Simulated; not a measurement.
Records of electronic-structure calculations.

```json
{"subject": "C (R-3m, 4 atoms in the cell): phonons and vibrational spectra", "lattice_ang": [[1.2224, 0.7058, 6.8818], [-1.2224, 0.7058, 6.8818], [-0.0, -1.4115, 6.8818]], "atoms": [["C", 0.9196, 0.9196, 0.9196], ["C", 0.2529, 0.2529, 0.2529], ["C", 0.7471, 0.7471, 0.7471], ["C", 0.0804, 0.0804, 0.0804]], "method": "DFT LDA, scalar-relativistic, plane waves, PAW", "program": "unnamed code", "settings_of_one_run": "cutoff 420 eV, 15×15×15 k-mesh, 3×3×3 q-mesh, Gaussian occupations, smearing width 0.01 eV", "cost": "5 runs, 23 min in all on 4 threads of Arm Neoverse V2, shared host (the runs of this entry)", "notes": "The program’s warnings: phonon interpolation lacks dipole term, phonon interpolation lacks quadrupole term and vibrations at or below zero. Where the field response was not run the interpolation lacks the dipole term, so the LO-TO splitting is missing from branches, density of states and sums. The q mesh stands for a supercell only 7.3 Å across, so branches between the solved wavevectors are rough. An optical mode within 15 cm⁻¹ of zero is at the mercy of small errors in the force constants, and even its sign is uncertain. These are harmonic frequencies at zero temperature: anharmonic shifts, linewidths and thermal expansion are left out.", "results": {"space_group_after_relaxation_within_0p01_a": "R-3m", "volume_per_atom": "8.91 Å³", "gap_on_the_k_mesh": "0.238 eV", "highest_optical_mode_at_the_zone_centre_no_lo_to_term": "1614 cm⁻¹", "lowest_optical_zone_centre_mode": "11.3 cm⁻¹", "lowest_mode_on_the_q_mesh_acoustic_modes_at_gamma_apart": "-26.1 cm⁻¹", "highest_frequency_on_the_path_or_at_a_solved_wavevector": "1621 cm⁻¹", "imaginary_modes_on_the_3x3x3_q_mesh": "yes"}}
```

[Logs are printed without paths, hosts, clocks, repeated set-up lines and the standing remarks that a program may print on its own settings, such as how far it seeks lower states.]

[Hosts, paths, dates, database ids (printed as entryN), source tags and the programs' standing remarks are cut or masked in the printed files.]
